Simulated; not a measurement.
# GaN (P6_3mc): V_N, q = +2

Wanted: the geometry of V_N at charge +2 in GaN (P6_3mc), and the states that it brings. We take a cell of 72 host atoms with 1 N taken out.

Calculated with an electronic-structure code; plane-wave PAW DFT, r2SCAN; relaxation and single points of a defect supercell at fixed charge in a uniform background.

### 1. The structure

The cell holds 71 atoms: 36 Ga and 35 N. Cell: a = 9.550 Å, b = 9.550 Å, c = 10.368 Å, α = 90.0°, β = 90.0°, γ = 120.0°. It derives from GaN (space group P6_3mc). Nearest the centre at fractional (0.556, 0.444, 0.438): Ga26 at 1.95 Å, Ga57 at 1.95 Å, Ga34 at 1.95 Å, Ga33 at 1.95 Å, N59 at 3.18 Å, N28 at 3.18 Å, N35 at 3.18 Å, N32 at 3.18 Å. The cell carries charge +2.

Structure file:

```xyz
71
Lattice="9.5498 0.0000 0.0000 -4.7749 8.2704 0.0000 0.0000 0.0000 10.3677" Properties=species:S:1:pos:R:3 pbc="T T T"
Ga    1.5916    0.9189    2.5873
Ga    0.0000    1.8379    5.1792
N     1.5916    0.9189    4.5405
N     0.0000    1.8379    1.9486
Ga    1.5916    0.9189    7.7711
Ga    0.0000    1.8379   10.3630
N     1.5916    0.9189    9.7243
N     0.0000    1.8379    7.1324
Ga    0.0000    3.6757    2.5873
Ga   -1.5916    4.5947    5.1792
N     0.0000    3.6757    4.5405
N    -1.5916    4.5947    1.9486
Ga    0.0000    3.6757    7.7711
Ga   -1.5916    4.5947   10.3630
N     0.0000    3.6757    9.7243
N    -1.5916    4.5947    7.1324
Ga   -1.5916    6.4325    2.5873
Ga   -3.1833    7.3515    5.1792
N    -1.5916    6.4325    4.5405
N    -3.1833    7.3515    1.9486
Ga   -1.5916    6.4325    7.7711
Ga   -3.1833    7.3515   10.3630
N    -1.5916    6.4325    9.7243
N    -3.1833    7.3515    7.1324
Ga    4.7749    0.9189    2.5873
Ga    3.1833    1.8379    5.1792
N     4.7749    0.9189    4.5405
N     3.1833    1.8379    1.9486
Ga    4.7749    0.9189    7.7711
Ga    3.1833    1.8379   10.3630
N     4.7749    0.9189    9.7243
N     3.1833    1.8379    7.1324
Ga    3.1833    3.6757    2.5873
Ga    1.5916    4.5947    5.1792
N     1.5916    4.5947    1.9486
Ga    3.1833    3.6757    7.7711
Ga    1.5916    4.5947   10.3630
N     3.1833    3.6757    9.7243
N     1.5916    4.5947    7.1324
Ga    1.5916    6.4325    2.5873
Ga    0.0000    7.3515    5.1792
N     1.5916    6.4325    4.5405
N     0.0000    7.3515    1.9486
Ga    1.5916    6.4325    7.7711
Ga    0.0000    7.3515   10.3630
N     1.5916    6.4325    9.7243
N     0.0000    7.3515    7.1324
Ga    7.9582    0.9189    2.5873
Ga    6.3665    1.8379    5.1792
N     7.9582    0.9189    4.5405
N     6.3665    1.8379    1.9486
Ga    7.9582    0.9189    7.7711
Ga    6.3665    1.8379   10.3630
N     7.9582    0.9189    9.7243
N     6.3665    1.8379    7.1324
Ga    6.3665    3.6757    2.5873
Ga    4.7749    4.5947    5.1792
N     6.3665    3.6757    4.5405
N     4.7749    4.5947    1.9486
Ga    6.3665    3.6757    7.7711
Ga    4.7749    4.5947   10.3630
N     6.3665    3.6757    9.7243
N     4.7749    4.5947    7.1324
Ga    4.7749    6.4325    2.5873
Ga    3.1833    7.3515    5.1792
N     4.7749    6.4325    4.5405
N     3.1833    7.3515    1.9486
Ga    4.7749    6.4325    7.7711
Ga    3.1833    7.3515   10.3630
N     4.7749    6.4325    9.7243
N     3.1833    7.3515    7.1324
```

The host's dielectric constants go in as inputs: (5.83, 5.83, 6.02) for the electrons alone, (10.10, 10.10, 11.19) with the ions, computed on the host (DFPT, PBEsol, on the r2SCAN cell), and a cell off the functional's own equilibrium shifts the ionic part.

The cell's shortest repeat is 9.5 Å.

Spin is on, and the cell's moment is fixed at 1 μB.

### 2. Relaxation, r2SCAN

Random displacements of about 0.05 Å break the site symmetry at the start, so that the relaxation can reach a distorted minimum if there is one. Forces are taken at one point at (¼, ¼, ¼). The cell holds 2 electrons fewer than the neutral one, with a uniform background that keeps it neutral on the whole. The electron count is odd, so at least one spin is unpaired; this run locks the moment at 1 μB.

The input, qp2_M1.relax/input.yaml:

```yaml
crystal:
  lattice:
    - [9.54981763, 0.0, 0.0]
    - [-4.77490882, 8.27038467, 0.0]
    - [0.0, 0.0, 10.36766323]
  atoms:
    - { symbol: Ga, position: [0.22222222, 0.11111111, 0.24955312] }
    - { symbol: Ga, position: [0.11111111, 0.22222222, 0.49955312] }
    - { symbol: "N", position: [0.22222222, 0.11111111, 0.43794688] }
    - { symbol: "N", position: [0.11111111, 0.22222222, 0.18794688] }
    - { symbol: Ga, position: [0.22222222, 0.11111111, 0.74955312] }
    - { symbol: Ga, position: [0.11111111, 0.22222222, 0.99955312] }
    - { symbol: "N", position: [0.22222222, 0.11111111, 0.93794688] }
    - { symbol: "N", position: [0.11111111, 0.22222222, 0.68794688] }
    - { symbol: Ga, position: [0.22222222, 0.44444444, 0.24955312] }
    - { symbol: Ga, position: [0.11111111, 0.55555556, 0.49955312] }
    - { symbol: "N", position: [0.22222222, 0.44444444, 0.43794688] }
    - { symbol: "N", position: [0.11111111, 0.55555556, 0.18794688] }
    - { symbol: Ga, position: [0.22222222, 0.44444444, 0.74955312] }
    - { symbol: Ga, position: [0.11111111, 0.55555556, 0.99955312] }
    - { symbol: "N", position: [0.22222222, 0.44444444, 0.93794688] }
    - { symbol: "N", position: [0.11111111, 0.55555556, 0.68794688] }
    - { symbol: Ga, position: [0.22222222, 0.77777778, 0.24955312] }
    - { symbol: Ga, position: [0.11111111, 0.88888889, 0.49955312] }
    - { symbol: "N", position: [0.22222222, 0.77777778, 0.43794688] }
    - { symbol: "N", position: [0.11111111, 0.88888889, 0.18794688] }
    - { symbol: Ga, position: [0.22222222, 0.77777778, 0.74955312] }
    - { symbol: Ga, position: [0.11111111, 0.88888889, 0.99955312] }
    - { symbol: "N", position: [0.22222222, 0.77777778, 0.93794688] }
    - { symbol: "N", position: [0.11111111, 0.88888889, 0.68794688] }
    - { symbol: Ga, position: [0.55555556, 0.11111111, 0.24955312] }
    - { symbol: Ga, position: [0.44444444, 0.22222222, 0.49955312] }
    - { symbol: "N", position: [0.55555556, 0.11111111, 0.43794688] }
    - { symbol: "N", position: [0.44444444, 0.22222222, 0.18794688] }
    - { symbol: Ga, position: [0.55555556, 0.11111111, 0.74955312] }
    - { symbol: Ga, position: [0.44444444, 0.22222222, 0.99955312] }
    - { symbol: "N", position: [0.55555556, 0.11111111, 0.93794688] }
    - { symbol: "N", position: [0.44444444, 0.22222222, 0.68794688] }
    - { symbol: Ga, position: [0.55555556, 0.44444444, 0.24955312] }
    - { symbol: Ga, position: [0.44444444, 0.55555556, 0.49955312] }
    - { symbol: "N", position: [0.44444444, 0.55555556, 0.18794688] }
    - { symbol: Ga, position: [0.55555556, 0.44444444, 0.74955312] }
    - { symbol: Ga, position: [0.44444444, 0.55555556, 0.99955312] }
    - { symbol: "N", position: [0.55555556, 0.44444444, 0.93794688] }
    - { symbol: "N", position: [0.44444444, 0.55555556, 0.68794688] }
    - { symbol: Ga, position: [0.55555556, 0.77777778, 0.24955312] }
    - { symbol: Ga, position: [0.44444444, 0.88888889, 0.49955312] }
    - { symbol: "N", position: [0.55555556, 0.77777778, 0.43794688] }
    - { symbol: "N", position: [0.44444444, 0.88888889, 0.18794688] }
    - { symbol: Ga, position: [0.55555556, 0.77777778, 0.74955312] }
    - { symbol: Ga, position: [0.44444444, 0.88888889, 0.99955312] }
    - { symbol: "N", position: [0.55555556, 0.77777778, 0.93794688] }
    - { symbol: "N", position: [0.44444444, 0.88888889, 0.68794688] }
    - { symbol: Ga, position: [0.88888889, 0.11111111, 0.24955312] }
    - { symbol: Ga, position: [0.77777778, 0.22222222, 0.49955312] }
    - { symbol: "N", position: [0.88888889, 0.11111111, 0.43794688] }
    - { symbol: "N", position: [0.77777778, 0.22222222, 0.18794688] }
    - { symbol: Ga, position: [0.88888889, 0.11111111, 0.74955312] }
    - { symbol: Ga, position: [0.77777778, 0.22222222, 0.99955312] }
    - { symbol: "N", position: [0.88888889, 0.11111111, 0.93794688] }
    - { symbol: "N", position: [0.77777778, 0.22222222, 0.68794688] }
    - { symbol: Ga, position: [0.88888889, 0.44444444, 0.24955312] }
    - { symbol: Ga, position: [0.77777778, 0.55555556, 0.49955312] }
    - { symbol: "N", position: [0.88888889, 0.44444444, 0.43794688] }
    - { symbol: "N", position: [0.77777778, 0.55555556, 0.18794688] }
    - { symbol: Ga, position: [0.88888889, 0.44444444, 0.74955312] }
    - { symbol: Ga, position: [0.77777778, 0.55555556, 0.99955312] }
    - { symbol: "N", position: [0.88888889, 0.44444444, 0.93794688] }
    - { symbol: "N", position: [0.77777778, 0.55555556, 0.68794688] }
    - { symbol: Ga, position: [0.88888889, 0.77777778, 0.24955312] }
    - { symbol: Ga, position: [0.77777778, 0.88888889, 0.49955312] }
    - { symbol: "N", position: [0.88888889, 0.77777778, 0.43794688] }
    - { symbol: "N", position: [0.77777778, 0.88888889, 0.18794688] }
    - { symbol: Ga, position: [0.88888889, 0.77777778, 0.74955312] }
    - { symbol: Ga, position: [0.77777778, 0.88888889, 0.99955312] }
    - { symbol: "N", position: [0.88888889, 0.77777778, 0.93794688] }
    - { symbol: "N", position: [0.77777778, 0.88888889, 0.68794688] }
  host:
    repeats: [3, 3, 2]
    atoms:
      - { symbol: Ga, position: [0.66666667, 0.33333333, 0.49910624] }
      - { symbol: Ga, position: [0.33333333, 0.66666667, 0.99910624] }
      - { symbol: "N", position: [0.66666667, 0.33333333, 0.87589376] }
      - { symbol: "N", position: [0.33333333, 0.66666667, 0.37589376] }
total_charge: 2
basis:
  ecutwfc: 500
  xc_grid: 2
hamiltonian:
  xc: r2scan
  pseudopotentials: { kind: paw, paw: { folder: soft_1 } }
kpoints:
  mp_grid: { grid: [1, 1, 1], shift: [0.25, 0.25, 0.25] }
magnetization:
  spin_polarized: true
  initial_magnetization: 1
  spin_locking: { lock_magnetization: hard }
scf:
  occupations: { method: fixed }
  max_iter: 100
output:
  forces: true
  charged_corrections:
    epsilon: [5.83, 5.83, 6.02]
    static_epsilon: [10.1, 10.1, 11.19]
    defect_position: [0.555556, 0.444444, 0.437947]
relax:
  f_tol: 0.02
  max_steps: 80
  random_displacement: { amplitude: 0.05, seed: 2140 }
checkpoint:
  write: "../qp2_M1.relax.run"
  compress: false
  write_wavefunctions: true
  write_every: 100000
```

Run with:

```sh
$ dft run input.yaml --threads 8 --pin off --max-ram 15073MiB --backend cpu --events-out ev --progress --plain --runs-dir out
```

Numbers of over 12 decimals in the logs are rounded to 6 here.

Log:

```text
[... repeated set-up lines and file paths are left out, and long positions are rounded to six places ...]
Warning: This run holds its total moment fixed (magnetization.spin_locking.lock_magnetization: hard) and mixes its density by anderson or broyden (scf.mixing.algorithm, typed or taken by auto). [...]
Engine: dft, aarch64-unknown-linux-gnu
Pseudopotentials: kind: paw
Pseudopotential: Ga, paw, valence charge 13, recommended cutoff 500 eV (meta_gga), soft_1/Ga.paw
Pseudopotential: N, paw, valence charge 5, recommended cutoff 500 eV (meta_gga), soft_1/N.paw
Functional definition: r2SCAN
  parameter k0 = 0.174
  parameter k1 = 0.065
  parameter a1 = 4.9479
  exchange = r2scan_x(k0 = k0, k1 = k1, a1 = a1)
  correlation = r2scan_c
Crystal: 71 atoms, lattice volume = 818.845 Å³
Basis set: ecut = 500 eV, 20899 PW (Γ), exchange–correlation on 144×144×160 points (8 copies of the dense FFT grid, shifted against one another)
Bands: 392, of which v1, the nominal top of the filled ones, is band 321 counted from 1 (320 counted from 0)
Symmetry: 1 space group operations
k-points: 1
Non-local potential: Ga, projectors of the file, l = 0: 2, l = 1: 2, l = 2: 3, l = 3: 1
Non-local potential: N, projectors of the file, l = 0: 2, l = 1: 2, l = 2: 1
PAW form: soft (Blöchl's): semilocal exchange-correlation on the pseudo side does not see the compensation charge
PAW frozen core: Ga, regenerated for the run's functional (the file was generated under x = pbe(κ = 0.804, μ = 0.219515), c = pbe(β = 0.066725))
PAW frozen core: N, regenerated for the run's functional (the file was generated under x = pbe(κ = 0.804, μ = 0.219515), c = pbe(β = 0.066725))
PAW one-centre angular grid: Ga, 590 points (default); XC on 160 Gauss nodes
PAW one-centre angular grid: N, 302 points (default); XC on 160 Gauss nodes
Initial density: superposition of atomic densities (chi_scale 0.1, normalization cell, long waves kept (reshape's long-wave potential 0.24 eV rms))
Starting moments: Σ|m| = 1 μB on 71 of 71 sites
Initial wavefunctions: pseudopotential atomic-orbital guess
Functional: x = r2scan, c = r2scan; τ floored in thin density (d = 2e-4 eV/Å³)
SCF iter   1: F=—  HF=-150002.618448 eV  |F-HF|=—  |Δ(HF+E_count)|=         —  Δρ=6.26e-2 (↑6.08e-2 ↓6.26e-2)  dr2=9.49e1  dr2_τ=2.44e0  dr2_m=5.11e-2  M=1.000 μB ∫|m|=1.055 μB  β_m=1.20  ethr=3.10e-3  ⟨swp⟩=4.0  Hψ=2036  notcnv=0  defer=134
preconditioner: auto → Resta (q_TF=auto, 2.619 Å⁻¹)  ε∞=4.3  [insulator: Δε(μ)=0.904 eV  Ē_g=18.006 eV  n_scr=236 (ndim 8)  ℏωp=32.9 eV  f_vac=0.000  ε∞_Penn≈4.3]
spin=Collinear: Resta preconditioning applied to the charge; magnetization (m = ρ↑ − ρ↓) channel mixes plain (no charge-response kernel on spin).
SCF iter   2: F=—  HF=-149985.676310 eV  |F-HF|=—  |Δ(HF+E_count)|=    1.69e1  Δρ=3.93e-2 (↑3.93e-2 ↓3.88e-2)  dr2=3.38e1  dr2_τ=1.33e-1  dr2_m=1.42e-3  M=1.000 μB ∫|m|=1.146 μB  β_m=1.20  ethr=3.10e-3  ⟨swp⟩=2.0  Hψ=1489  notcnv=0  defer=135  κ⁻¹=1.0e0(r=1)
SCF iter   3: F=—  HF=-149982.059426 eV  |F-HF|=—  |Δ(HF+E_count)|=    3.62e0  Δρ=1.72e-2 (↑1.67e-2 ↓1.72e-2)  dr2=5.23e0  dr2_τ=3.05e-2  dr2_m=4.46e-3  M=1.000 μB ∫|m|=1.123 μB  β_m=1.20  ethr=3.10e-3  ⟨swp⟩=2.5  Hψ=1172  notcnv=0  defer=138  κ⁻¹=7.3e-2(r=2)
SCF iter   4: F=—  HF=-149981.790737 eV  |F-HF|=—  |Δ(HF+E_count)|=   2.69e-1  Δρ=1.01e-2 (↑9.50e-3 ↓1.01e-2)  dr2=2.47e0  dr2_τ=1.66e-2  dr2_m=2.34e-2  M=1.000 μB ∫|m|=1.169 μB  β_m=1.20  ethr=8.15e-4  ⟨swp⟩=2.0  Hψ=862  notcnv=0  defer=139  κ⁻¹=1.4e-2(r=3)
SCF iter   5: F=—  HF=-149981.588000 eV  |F-HF|=—  |Δ(HF+E_count)|=   2.03e-1  Δρ=4.95e-3 (↑4.95e-3 ↓4.83e-3)  dr2=7.63e-1  dr2_τ=4.87e-3  dr2_m=5.88e-3  M=1.000 μB ∫|m|=1.247 μB  β_m=1.20  ethr=3.85e-4  ⟨swp⟩=2.5  Hψ=867  notcnv=0  defer=139  κ⁻¹=1.1e-2(r=4)
SCF iter   6: F=—  HF=-149981.614256 eV  |F-HF|=—  |Δ(HF+E_count)|=   2.63e-2  Δρ=3.62e-3 (↑2.20e-3 ↓3.62e-3)  dr2=3.35e-1  dr2_τ=2.47e-3  dr2_m=2.31e-2  M=1.000 μB ∫|m|=1.304 μB  β_m=1.20  ethr=1.19e-4  ⟨swp⟩=2.5  Hψ=968  notcnv=0  defer=139  κ⁻¹=1.4e-3(r=5)
SCF iter   7: F=—  HF=-149981.649057 eV  |F-HF|=—  |Δ(HF+E_count)|=   3.48e-2  Δρ=2.76e-3 (↑1.86e-3 ↓2.76e-3)  dr2=2.14e-1  dr2_τ=9.22e-4  dr2_m=1.15e-2  M=1.000 μB ∫|m|=1.221 μB  β_m=1.20  ethr=5.23e-5  ⟨swp⟩=3.0  Hψ=1154  notcnv=0  defer=139  κ⁻¹=5.3e-4(r=6)
SCF iter   8: F=—  HF=-149981.656066 eV  |F-HF|=—  |Δ(HF+E_count)|=   7.01e-3  Δρ=1.65e-3 (↑1.48e-3 ↓1.65e-3)  dr2=6.35e-2  dr2_τ=2.91e-4  dr2_m=1.38e-3  M=1.000 μB ∫|m|=1.174 μB  β_m=1.20  ethr=3.34e-5  ⟨swp⟩=3.0  Hψ=867  notcnv=0  defer=139  κ⁻¹=1.1e-4(r=7)
SCF iter   9: F=—  HF=-149981.670206 eV  |F-HF|=—  |Δ(HF+E_count)|=   1.41e-2  Δρ=1.43e-3 (↑6.84e-4 ↓1.43e-3)  dr2=5.80e-2  dr2_τ=2.94e-4  dr2_m=3.03e-3  M=1.000 μB ∫|m|=1.161 μB  β_m=1.20  ethr=9.90e-6  ⟨swp⟩=3.0  Hψ=1330  notcnv=0  defer=139  κ⁻¹=4.6e-5(r=8)
SCF iter  10: F=—  HF=-149981.671894 eV  |F-HF|=—  |Δ(HF+E_count)|=   1.69e-3  Δρ=9.44e-4 (↑2.38e-4 ↓9.44e-4)  dr2=2.85e-2  dr2_τ=1.51e-4  dr2_m=1.68e-3  M=1.000 μB ∫|m|=1.171 μB  β_m=1.20  ethr=9.05e-6  ⟨swp⟩=2.0  Hψ=864  notcnv=0  defer=139  κ⁻¹=6.4e-5(r=8)
[...]
relax step   6: F+E_penalty+E_count = -149984.07271059 eV  Δ(F+E_penalty+E_count) = -1.786e-7 eV  max|allowed force component| = 1.912e-2 eV/Å  Δτ_max = 0.0000 Å  (3 SCF iters, accepted)
NSCF: frozen V_eff on 1 k-points
the band table was solved once a step of the walk had ended and its energy, with any forces and stress, was formed, with the checks that follow a solve (2947 applications of the Hamiltonian). They found nothing against the state; [...]
iter 1 solved again at ethr=4.98e-12 eV; its pass at ethr=3.10e-3 eV (dr2=3.19e-8 eV) is discarded
SCF iter   1: F=—  HF=-149984.072711 eV  |F-HF|=—  |Δ(HF+E_count)|=         —  Δρ=1.37e-6 (↑1.37e-6 ↓1.29e-6)  dr2=3.20e-8  dr2_τ=1.45e-10  dr2_m=1.90e-10  M=1.000 μB ∫|m|=1.103 μB  β_m=1.20  ethr=4.98e-12  ⟨swp⟩=2.0  Hψ=2811  notcnv=0
SCF iter   2: F=-149984.072711 eV  HF=-149984.072711 eV  |F-HF|=8.96e-9  |Δ(HF+E_count)|=   8.79e-9  Δρ=1.03e-6 (↑1.01e-6 ↓1.03e-6)  dr2=1.96e-8  dr2_τ=5.45e-11  dr2_m=9.97e-12  M=1.000 μB ∫|m|=1.103 μB  ethr=4.98e-12  ⟨swp⟩=2.0  Hψ=1433  notcnv=0
SCF 7 converged in 2 iterations: F = -149984.072711 eV  dr2 = 1.96e-8
NSCF: frozen V_eff on 1 k-points
the band table was solved once a step of the walk had ended and its energy, with any forces and stress, was formed, with the checks that follow a solve (2214 applications of the Hamiltonian). They found nothing against the state; [...]
SCF converged after 2 iterations
Stability not checked: this state was not tested for a lower state beside it, because the mixer in use, unlike msr1, does not test its closes by its own steps (another_mixer; see scf.mixing.algorithm and scf.lower_state_search)
Magnetization: 1.0000 μB (321.0000 up, 320.0000 down)
Absolute magnetization: 1.1077 μB (∫|ρ↑−ρ↓|, with the PAW one-centre terms)
Spin contamination: 0.0029 ħ² per cell (⟨S²⟩ above its minimum at these occupations)
Per-site moments (μB) at R_I (Å): [(-6.143591845435497e-5, 0.796786), (5.742155307273116e-5, 0.799915), (0.044196, 0.783013), [... 68 left out ...]
Free energy (F): -149984.072711 eV
Harris-Foulkes:  -149984.072711 eV  (|F-HF|=8.96e-9)
Internal energy: -149984.072711 eV  (E = F + TS)
E sigma→0 (E₀):  -149984.072711 eV
Fermi energy:    9.562193 (↑ 9.562193, ↓ 9.028628) eV
--- Per-component energies (eV) ---
  E_band       = -634.427952
  E_kinetic    = 8498.648211
  E_local      = -51725.111311  (includes V_loc(G=0)·N_el)
  E_nonlocal   = -1950.253033
  E_hartree    = 32721.810429
  E_xc         = -4091.894830
  E_vxc        = -4929.086549  (∫ρ·V_xc dr)
  E_paw        = -76952.453118  (= ΣΔE_a)
  E_vpaw       = -16240.723216  (= ΣTr[D̂ρ^β])
  E_aug_tail   = 0.000899  (compensation charges beyond the density's cutoff)
  E_vtau       = 268.476433  (kinetic-family band-sum trace: ∫τ·v_τ [+ j·A + Jᵃ·Aᵃ] dr)
  E_ewald      = -56460.274837
  E_core_change = -24.545120  (= ΣΔE_core)
  E_smearing   = -0.000000  (= −TS)
  E_closure    = -0.000000  (closes the sum)
  E_deformation_potential = 35.919093  (in the stress; not in F)
  Σ components = -149984.072711   (vs F -149984.072711, Δ=0.00e0)
--- Forces (eV/Å), atoms counted from 1 ---
  atom   1  Ga    -0.00150729    -0.00322339    -0.00267625
  atom   2  Ga     0.00255954     0.00238739    -0.00583774
  [... 23 atoms left out ...]
  atom  26  Ga    -0.00681990     0.01450051    -0.01444148
  [... 1 atom left out ...]
  atom  28  N     -0.00877842    -0.00440696    -0.00127876
  [... 3 atoms left out ...]
  atom  32  N      0.00036721    -0.00433295     0.00160322
  atom  33  Ga     0.00288008    -0.00447570     0.00515594
  atom  34  Ga    -0.00809151     0.01393166    -0.01509237
  atom  35  N      0.00573340    -0.01037712     0.00462330
  [... 3 atoms left out ...]
  atom  39  N      0.00065830    -0.00340282    -0.00651922
  [... 17 atoms left out ...]
  atom  57  Ga    -0.00636885     0.00248019    -0.01574853
  [... 1 atom left out ...]
  atom  59  N     -0.01116199    -0.00864045     0.00165666
  [... 3 atoms left out ...]
  atom  63  N      0.00420757    -0.00291102     0.00313876
  [... 8 atoms left out ...]
  max |Σ_I F_I| component: 8.38e-3 eV/Å
--- Charged-cell corrections in eV (Makov–Payne, q = +2.000 e, ε = [10.100, 10.100, 11.190]) ---
  F (periodic)     = -149984.072711  (uncorrected; the corrections below are reported, never added to it)
  E_corr1          = +0.839508  (monopole, q²α_M/2ε̄L, of the cell on which ε is isotropic)
  F Makov-Payne    = -149983.233203  (F + E_corr1; no measured alignment; for a localised charge, not one spread in a band: unchecked)
  no potential alignment in this run, which stands beside a crystal: run the host's input off dft write-host-input, and read the two finished runs by dft place-levels (neither reads a slab, a wire or a sheet, whose cell leaves a vacuum)
--- Band table (eV) ---
  k-point 0 ↑: bands = ["-7.2827", "-7.1134", "-7.0734", "-7.0056", [... 384 left out ...] "18.3908", "18.4149", "18.5106", "18.7700"]
  k-point 0 ↓: bands = ["-7.2598", "-7.0853", "-7.0514", "-6.9831", [... 384 left out ...] "18.3990", "18.4285", "18.5256", "18.7816"]
--- Relaxed structure (6 steps of the walk, 6 accepted, 0 SCFs on fresh bases) ---
  F+E_penalty+E_count = -149984.07271059 eV   max|allowed force component| = 1.912e-2 eV/Å
  atoms:
    - { symbol: Ga, position: [0.220170, 0.109916, 0.248662] }
    - { symbol: Ga, position: [0.108578, 0.220572, 0.501488] }
    [... 23 atoms left out ...]
    - { symbol: Ga, position: [0.432939, 0.199955, 0.506842] }
    [... 1 atom left out ...]
    - { symbol: N, position: [0.443338, 0.220302, 0.189039] }
    [... 3 atoms left out ...]
    - { symbol: N, position: [0.444068, 0.221623, 0.689167] }
    - { symbol: Ga, position: [0.555046, 0.444104, 0.224913] }
    - { symbol: Ga, position: [0.434178, 0.563923, 0.506083] }
    - { symbol: N, position: [0.443078, 0.555677, 0.188590] }
    [... 3 atoms left out ...]
    - { symbol: N, position: [0.444053, 0.554538, 0.689110] }
    [... 17 atoms left out ...]
    - { symbol: Ga, position: [0.798226, 0.565636, 0.506791] }
    [... 1 atom left out ...]
    - { symbol: N, position: [0.778857, 0.555940, 0.189002] }
    [... 3 atoms left out ...]
    - { symbol: N, position: [0.777151, 0.554834, 0.689190] }
    [... 8 atoms left out ...]
```

The job ended after 3.5 min (8 threads of Arm Neoverse V2, shared host; peak memory 4.8 GiB; 27 min of CPU time).

(Continued in part 2 of 2.)

[Logs are printed without paths, hosts, clocks, repeated set-up lines and the standing remarks that a program may print on its own settings, such as how far it seeks lower states.]

[Hosts, paths, dates, database ids (printed as entryN), source tags and the programs' standing remarks are cut or masked in the printed files.]

[A defect's name tells the site on which it was built; relaxed atoms can leave that site.]

[For some hosts the program warned that the k-mesh of the response run may be too coarse for force constants and the static dielectric constant; such warnings are not shown here.]
